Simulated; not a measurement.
**Cost against accuracy in the optics of ZrSeS (model structure)**

Settings are changed, step by step, from a base run on ZrSeS (model structure). The structure is a model built here, which may or may not match a known phase.

Program: an electronic-structure code. Level of theory: DFT, PBE, plane-wave PAW, default files, scalar-relativistic, independent-particle optical response without local fields. Results are calculated unless marked as measured.

## 1. The starting structure

The cell holds 3 atoms: 1 Zr, 1 Se and 1 S. Its edges and angles: a = 3.611 Å, b = 3.611 Å, c = 29.845 Å, α = 90.0°, β = 90.0°, γ = 120.0°. All Ti replaced by Zr in a single layer of TiSeS. Vacuum lies along c. The height across the vacuum is the one that the program set for its solve, not the one typed.

## 2. Relaxation

Spectra hang on bond lengths, so the cell is first brought to its minimum.

This step: DFT, PBE, plane-wave PAW, default files, scalar-relativistic, relaxation.

Input file input.yaml:

```yaml
crystal:
  lattice:
    - [3.61058387, 0.0, 0.0]
    - [-1.80529194, 3.12685736, 0.0]
    - [0.0, 0.0, 18.92030911]
  atoms:
    - { symbol: Zr, position: [0.0, 0.0, 0.49288607] }
    - { symbol: Se, position: [0.66666667, 0.33333333, 0.57988003] }
    - { symbol: S, position: [0.33333333, 0.66666667, 0.42011997] }
  periodic: [true, true, false]
kpoints:
  mp_grid: { grid: [9, 9, 1] }
scf:
  occupations: { method: fermi_dirac, width: 0.05 }
hamiltonian:
  xc: pbe
  pseudopotentials: { kind: paw }
output:
  forces: true
  stress: true
relax:
  f_tol: 0.02
  max_steps: 50
  cell: {}
```

Run with:

```
> dft run input.yaml --threads 4 --pin off --max-ram 8192MiB --backend cpu --events-out ev --progress --plain --runs-dir out
```

Numbers of over 12 decimals in the logs are rounded to 6 here.

What it wrote:

```text
[...]
F+E_penalty+E_count = -10559.35881468 eV   max|allowed force component| = 4.915e-3 eV/Å   (the final SCF, on the basis selected at the relaxed cell)
  cell:  # Å, volume = 361.8170 Å³
    - [3.741453, 2.9913847288998984e-9, 0]
    - [-1.870727, 3.240194, 0]
    - [0, 0, 29.845419]
  atoms:
    - { symbol: Zr, position: [-2.1015503545676866e-19, -1.0507751772838568e-19, 0.312660] }
    - { symbol: Se, position: [0.666667, 0.333333, 0.367571] }
    - { symbol: S, position: [0.333333, 0.666667, 0.266174] }
[key lines of the parts left out:]
SCF converged after 9 iterations
Free energy (F): -10559.358815 eV
Fermi energy:    -5.518600 eV
P = ½ c Tr σ = 0.0098 N/m
```

It took 15 s on 4 threads of Intel Xeon Platinum 8259CL at 2.50GHz (Skylake/Cascade Lake), shared host; peak memory 0.69 GiB.

With the open boundary the program solves in a cell lengthened to 29.8 Å along the normal; volumes below are of that cell.

The steps of the relaxation:

| step | energy less that of the first step (eV) | largest force component (eV/Å) | volume (Å³) |
| --- | --- | --- | --- |
| 1 | 0.0000 | 0.8399 | 336.95 |
| 2 | -0.0784 | 0.8705 | 359.49 |
| 3 | -0.1256 | 0.0802 | 366.43 |
| 4 | -0.1286 | 0.0273 | 362.33 |
| 5 | -0.1286 | 0.0048 | 361.82 |
| 6* | -0.1293 | 0.0049 | 361.82 |

Relaxation steps marked * repeat the geometry before them on a plane-wave basis chosen anew for their cell, so energy and pressure can jump there.

Forces are held to the 6 operations that the run works with; a distortion that breaks them can't arise in this run.

| cell as run | before | after | change |
| --- | --- | --- | --- |
| a (Å) | 3.611 | 3.741 | +3.6 % |
| b (Å) | 3.611 | 3.741 | +3.6 % |

Final coordinates:

```
Zr Se S
1.0
     3.74145    0.00000    0.00000
    -1.87073    3.24019    0.00000
     0.00000    0.00000   29.84542
Zr Se S
1 1 1
Cartesian
  0.0000 0.0000 9.3315
  1.8707 1.0801 10.9703
  0.0000 2.1601 7.9441
```

The relaxation ends with a largest force component of 0.0049 eV/Å.

## 3. Spectrum

With the density converged, the vertical transitions are summed over the zone.

This step: DFT, PBE, plane-wave PAW, default files, scalar-relativistic, independent-particle optical response without local fields.

Input file input.yaml:

```yaml
crystal:
  lattice:
    - [3.7414533623, 3.0e-09, 0.0]
    - [-1.8707266837, 3.2401936573, 0.0]
    - [0.0, 0.0, 29.8454194373]
  atoms:
    - { symbol: Zr, position: [0.0, 0.0, 0.3126602283] }
    - { symbol: Se, position: [0.6666666667, 0.3333333333, 0.367571236] }
    - { symbol: S, position: [0.3333333333, 0.6666666667, 0.2661739287] }
  periodic: [true, true, false]
kpoints:
  mp_grid: { grid: [8, 8, 1] }
scf:
  occupations: { method: fixed }
hamiltonian:
  xc: pbe
  pseudopotentials: { kind: paw }
output:
  optics:
    e_range: [0, 15]
    de: 0.05
    sigma: 0.1
    nscf_kmesh: { grid: [15, 15, 1] }
    bands: { spectra_wanted_up_to: 15 }
```

What it wrote:

```text
[...]
Crystal: 3 atoms, lattice volume = 361.817 Å³
Basis set: ecut = 420 eV, 7131 PW (Γ)
Bands: 21, of which v1, the nominal top of the filled ones, is band 17 counted from 1 (16 counted from 0)
[...]
k-points: 10 of 64 (time reversal used)
[...]
SCF 1 converged in 13 iterations: F = -10559.357337 eV  dr2 = 4.01e-13
[...]
SCF converged after 13 iterations
Free energy (F): -10559.357337 eV
[...]
Fermi energy:    -5.866448 eV
[...]
(head of the table of spectra)
# eps_inf(xx yy zz) = 3.724133 3.724133 2.297885
# eps_inf_bands = all
# eps_inf_summed_bands(xx yy zz) = 3.717582 3.717582 2.291483
# eps_inf_completed(xx yy zz) = 3.724133 3.724133 2.297885
# k_sum = mesh_cells
# eps2_relative_error = 0.0005
# eps_inf_relative_error = 0.0040
# f_sum_n_eff(xx yy zz) = 20.925865 20.925865 20.947014 of n_electrons = 34.000000
# f_sum_n_eff_momentum_only(xx yy zz) = 21.748553 21.748553 21.791016
# n_bands = 78
# n_bands_set_by = photon_energy
# valid_up_to_ev = 21.222286
# evaluated_top_ev = 72.800000
# all_electron_strengths = true
# band_completion = completed
# lanczos_steps = 5
# wanted_up_to_ev = 15.000000
# change_inside_cells = 0.0001 (estimated)
```

Wall time 49 s (4 threads); peak memory 1.6 GiB.

Read-outs, printed or worked out from the files:

- static polarisability along x: 6.470 Å
- onset (0.5 % absorbance, or the direct gap if higher): 1.259 eV
- strongest absorbance peak: 1.940 eV
- peak absorbance: 18.85 %
- least direct gap on the mesh: 1.259 eV
- bands summed: 78
- spectra valid up to: 21.22 eV
- program's estimate of the k-sum error in Im epsilon: 0.05 %
- electrons in the f-sum: 20.93

The absorbance of the free sheet, E ∥ x or y has structure finer than the step of the table below, so its rows give means over 0.25 eV, whole bins alone (the curve runs from 0 to 15 eV). Peaks (eV: height): 1.950: 18.8, 4.000: 8.95, 5.400: 17.8, 7.300: 9.12, 8.650: 12.6, 12.250: 10.9.

Table of absorbance of the free sheet, E ∥ x or y by photon energy; means over each step:

| photon energy (eV) | absorbance of the free sheet, E ∥ x or y (%) |
| --- | --- |
| 0.75 | 0 |
| 1.00 | 0.0167 |
| 1.25 | 1.65 |
| 1.50 | 4.06 |
| 1.75 | 10.7 |
| 2.00 | 16.4 |
| 2.25 | 8.90 |
| 2.50 | 5.19 |
| 2.75 | 3.52 |
| 3.00 | 2.69 |
| 3.25 | 2.83 |
| 3.50 | 4.11 |
| 3.75 | 6.65 |
| 4.00 | 8.69 |
| 4.25 | 7.00 |
| 4.50 | 9.93 |
| 4.75 | 14.9 |
| 5.00 | 14.2 |
| 5.25 | 16.7 |
| 5.50 | 16.5 |
| 5.75 | 14.6 |
| 6.00 | 14.2 |
| 6.25 | 10.9 |
| 6.50 | 7.84 |
| 6.75 | 6.56 |
| 7.00 | 6.18 |
| 7.25 | 8.39 |
| 7.50 | 8.08 |
| 7.75 | 7.39 |
| 8.00 | 7.85 |
| 8.25 | 6.22 |
| 8.50 | 9.31 |
| 8.75 | 11.3 |
| 9.00 | 9.21 |
| 9.25 | 8.33 |
| 9.50 | 8.39 |
| 9.75 | 9.81 |
| 10.00 | 8.78 |
| 10.25 | 8.21 |
| 10.50 | 7.58 |
| 10.75 | 7.02 |
| 11.00 | 7.43 |
| 11.25 | 8.04 |
| 11.50 | 8.48 |
| 11.75 | 8.59 |
| 12.00 | 7.61 |
| 12.25 | 10.0 |
| 12.50 | 8.28 |
| 12.75 | 8.29 |
| 13.00 | 8.48 |
| 13.25 | 6.77 |
| 13.50 | 5.61 |
| 13.75 | 5.33 |
| 14.00 | 4.93 |
| 14.25 | 5.51 |
| 14.50 | 5.74 |
| 14.75 | 5.18 |

## 4. Functional LDA

Another local or semilocal functional on the same cell shows how much of the result is the choice of functional.

This step: DFT, LDA, plane-wave PAW, default files, scalar-relativistic, independent-particle optical response without local fields.

Edit input.yaml of step 3 so:

```diff
@@ -15,3 +15,3 @@
 hamiltonian:
-  xc: pbe
+  xc: lda
   pseudopotentials: { kind: paw }
```

What it wrote:

```text
[...]
Crystal: 3 atoms, lattice volume = 361.817 Å³
Basis set: ecut = 420 eV, 7131 PW (Γ)
Bands: 21, of which v1, the nominal top of the filled ones, is band 17 counted from 1 (16 counted from 0)
[...]
k-points: 10 of 64 (time reversal used)
[...]
SCF 1 converged in 12 iterations: F = -10334.435463 eV  dr2 = 1.25e-12
[...]
SCF converged after 12 iterations
Free energy (F): -10334.435463 eV
[...]
Fermi energy:    -6.058523 eV
[...]
(head of the table of spectra)
# eps_inf(xx yy zz) = 3.958826 3.958826 2.332758
# eps_inf_bands = all
# eps_inf_summed_bands(xx yy zz) = 3.952174 3.952174 2.326286
# eps_inf_completed(xx yy zz) = 3.958826 3.958826 2.332758
# k_sum = mesh_cells
# eps2_relative_error = 0.0005
# eps_inf_relative_error = 0.0040
# f_sum_n_eff(xx yy zz) = 20.888534 20.888534 20.916372 of n_electrons = 34.000000
# f_sum_n_eff_momentum_only(xx yy zz) = 21.802296 21.802296 21.853363
# n_bands = 77
# n_bands_set_by = photon_energy
# valid_up_to_ev = 21.113221
# evaluated_top_ev = 72.200000
# all_electron_strengths = true
# band_completion = completed
# lanczos_steps = 5
# wanted_up_to_ev = 15.000000
# change_inside_cells = 0.0001 (estimated)
```

Elapsed: 46 s, on 4 threads; peak memory 1.6 GiB; 2.9 min of CPU time.

Read-outs, printed or worked out from the files:

| Property | Result |
| --- | --- |
| static polarisability along x | 7.027 Å |
| onset (0.5 % absorbance, or the direct gap if higher) | 1.169 eV |
| strongest absorbance peak | 1.862 eV |
| peak absorbance | 19.10 % |
| least direct gap on the mesh | 1.169 eV |
| bands summed | 77 |
| spectra valid up to | 21.11 eV |
| electrons in the f-sum | 20.89 |

The absorbance of the free sheet has structure finer than the step of the table below, so its rows give means over 0.25 eV, whole bins alone (the curve runs from 0 to 15 eV). Peaks (eV: height): base run 1.950: 18.8, 4.000: 8.95, 5.400: 17.8, 7.300: 9.12, 8.650: 12.6, 12.250: 10.9; functional LDA 1.850: 19.1, 3.900: 9.33, 5.350: 18.3, 7.300: 10.6, 8.600: 13.3, 12.150: 10.0.

The runs together. Absorbance of the free sheet against photon energy; means over each step:

| photon energy (eV) | base run (%) | functional LDA (%) |
| --- | --- | --- |
| 0.75 | 0 | 0 |
| 1.00 | 0.0167 | 0.185 |
| 1.25 | 1.65 | 2.79 |
| 1.50 | 4.06 | 5.04 |
| 1.75 | 10.7 | 14.9 |
| 2.00 | 16.4 | 14.4 |
| 2.25 | 8.90 | 7.41 |
| 2.50 | 5.19 | 4.57 |
| 2.75 | 3.52 | 3.22 |
| 3.00 | 2.69 | 2.64 |
| 3.25 | 2.83 | 3.20 |
| 3.50 | 4.11 | 4.87 |
| 3.75 | 6.65 | 7.94 |
| 4.00 | 8.69 | 8.65 |
| 4.25 | 7.00 | 6.61 |
| 4.50 | 9.93 | 11.6 |
| 4.75 | 14.9 | 14.6 |
| 5.00 | 14.2 | 14.2 |
| 5.25 | 16.7 | 17.3 |
| 5.50 | 16.5 | 15.7 |
| 5.75 | 14.6 | 14.8 |
| 6.00 | 14.2 | 13.7 |
| 6.25 | 10.9 | 10.3 |
| 6.50 | 7.84 | 7.87 |
| 6.75 | 6.56 | 6.69 |
| 7.00 | 6.18 | 6.39 |
| 7.25 | 8.39 | 9.62 |
| 7.50 | 8.08 | 8.21 |
| 7.75 | 7.39 | 7.89 |
| 8.00 | 7.85 | 7.51 |
| 8.25 | 6.22 | 6.09 |
| 8.50 | 9.31 | 10.9 |
| 8.75 | 11.3 | 10.7 |
| 9.00 | 9.21 | 9.06 |
| 9.25 | 8.33 | 8.20 |
| 9.50 | 8.39 | 8.51 |
| 9.75 | 9.81 | 9.77 |
| 10.00 | 8.78 | 8.20 |
| 10.25 | 8.21 | 7.58 |
| 10.50 | 7.58 | 7.09 |
| 10.75 | 7.02 | 6.95 |
| 11.00 | 7.43 | 7.75 |
| 11.25 | 8.04 | 7.78 |
| 11.50 | 8.48 | 8.33 |
| 11.75 | 8.59 | 7.93 |
| 12.00 | 7.61 | 7.81 |
| 12.25 | 10.0 | 9.33 |
| 12.50 | 8.28 | 7.90 |
| 12.75 | 8.29 | 8.21 |
| 13.00 | 8.48 | 7.95 |
| 13.25 | 6.77 | 6.40 |
| 13.50 | 5.61 | 5.14 |
| 13.75 | 5.33 | 4.87 |
| 14.00 | 4.93 | 5.14 |
| 14.25 | 5.51 | 5.44 |
| 14.50 | 5.74 | 6.02 |
| 14.75 | 5.18 | 4.57 |

The static polarisability goes from 6.47 to 7.03 Å, the least direct gap goes from 1.26 to 1.17 eV, the onset goes from 1.26 to 1.17 eV and the strongest peak goes from 1.94 to 1.86 eV, at about the same cost.

## 5. Sum at the mesh points, 14×14×1

Without k·p interpolation the sum runs over the mesh points alone, as most programs do it; it is cheaper and noisier.

This step: DFT, PBE, plane-wave PAW, default files, scalar-relativistic, independent-particle optical response without local fields.

Edit input.yaml of step 4 so:

```diff
@@ -15,3 +15,3 @@
 hamiltonian:
-  xc: lda
+  xc: pbe
   pseudopotentials: { kind: paw }
@@ -22,3 +22,4 @@
     sigma: 0.1
-    nscf_kmesh: { grid: [15, 15, 1] }
+    nscf_kmesh: { grid: [14, 14, 1] }
+    kdotp_interpolation: "off"
     bands: { spectra_wanted_up_to: 15 }
```

What it wrote:

```text
[...]
Crystal: 3 atoms, lattice volume = 361.817 Å³
Basis set: ecut = 420 eV, 7131 PW (Γ)
Bands: 21, of which v1, the nominal top of the filled ones, is band 17 counted from 1 (16 counted from 0)
[...]
k-points: 10 of 64 (time reversal used)
[...]
SCF 1 converged in 13 iterations: F = -10559.357337 eV  dr2 = 4.01e-13
[...]
SCF converged after 13 iterations
Free energy (F): -10559.357337 eV
[...]
Fermi energy:    -5.866448 eV
[...]
(head of the table of spectra)
# eps_inf(xx yy zz) = 3.754046 3.754046 2.297897
# eps_inf_bands = all
# eps_inf_summed_bands(xx yy zz) = 3.747503 3.747503 2.291492
# eps_inf_completed(xx yy zz) = 3.754046 3.754046 2.297897
# k_sum = mesh_points (output.optics.kdotp_interpolation: off)
# eps_inf_relative_error = 0.0114
# f_sum_n_eff(xx yy zz) = 20.929206 20.929206 20.943141 of n_electrons = 34.000000
# f_sum_n_eff_momentum_only(xx yy zz) = 21.759352 21.759352 21.789038
# n_bands = 78
# n_bands_set_by = photon_energy
# valid_up_to_ev = 21.260264
# evaluated_top_ev = 72.700000
# all_electron_strengths = true
# band_completion = completed
# lanczos_steps = 5
# wanted_up_to_ev = 15.000000
```

It took 25 s on 4 threads; peak memory 1.1 GiB; 96 s of CPU time.

Read-outs, printed or worked out from the files:

| Property | Result |
| --- | --- |
| static polarisability along x | 6.541 Å |
| least direct gap on the mesh | 1.259 eV |
| bands summed | 78 |
| spectra valid up to | 21.26 eV |
| electrons in the f-sum | 20.93 |

The sum runs over mesh points 0.14 Å⁻¹ apart with no interpolation, so peaks are partly noise of the mesh and static values carry its error.

The absorbance of the free sheet has structure finer than the step of the table below, so its rows give means over 0.5 eV, whole bins alone (the curve runs from 0 to 15 eV). Peaks (eV: height): base run 1.95: 18.8, 4.00: 8.95, 5.40: 17.8, 7.30: 9.12, 8.65: 12.6, 12.25: 10.9; sum at the mesh points, 14×14×1 1.85: 17.4, 2.30: 16.1, 4.85: 16.7, 5.40: 19.1, 5.90: 18.8, 6.25: 13.4, 8.60: 13.4.

The runs together. Table of absorbance of the free sheet by photon energy; means over each step:

| photon energy (eV) | base run (%) | sum at the mesh points, 14×14×1 (%) |
| --- | --- | --- |
| 0.5 | 0 | 0 |
| 1.0 | 0.169 | 0.429 |
| 1.5 | 4.49 | 4.67 |
| 2.0 | 14.4 | 13.0 |
| 2.5 | 5.42 | 6.30 |
| 3.0 | 2.81 | 3.09 |
| 3.5 | 4.23 | 4.04 |
| 4.0 | 8.20 | 8.12 |
| 4.5 | 10.2 | 10.1 |
| 5.0 | 14.8 | 14.8 |
| 5.5 | 16.2 | 16.1 |
| 6.0 | 13.7 | 13.7 |
| 6.5 | 8.18 | 8.24 |
| 7.0 | 6.65 | 6.50 |
| 7.5 | 8.13 | 8.06 |
| 8.0 | 7.39 | 7.73 |
| 8.5 | 9.17 | 8.86 |
| 9.0 | 9.38 | 9.40 |
| 9.5 | 8.61 | 8.66 |
| 10.0 | 9.01 | 8.95 |
| 10.5 | 7.61 | 7.62 |
| 11.0 | 7.43 | 7.56 |
| 11.5 | 8.48 | 8.30 |
| 12.0 | 8.34 | 8.37 |
| 12.5 | 8.70 | 8.55 |
| 13.0 | 8.22 | 8.35 |
| 13.5 | 5.72 | 5.66 |
| 14.0 | 5.09 | 5.30 |
| 14.5 | 5.74 | 5.57 |

The static polarisability goes from 6.47 to 6.54 Å and the least direct gap stays at 1.26 eV, in 51 % of the base run's time.

(Continued in part 2 of 2.)

[Logs are printed without paths, hosts, clocks, repeated set-up lines and the standing remarks that a program may print on its own settings, such as how far it seeks lower states.]

[Hosts, paths, dates, database ids (printed as entryN), source tags and the programs' standing remarks are cut or masked in the printed files.]
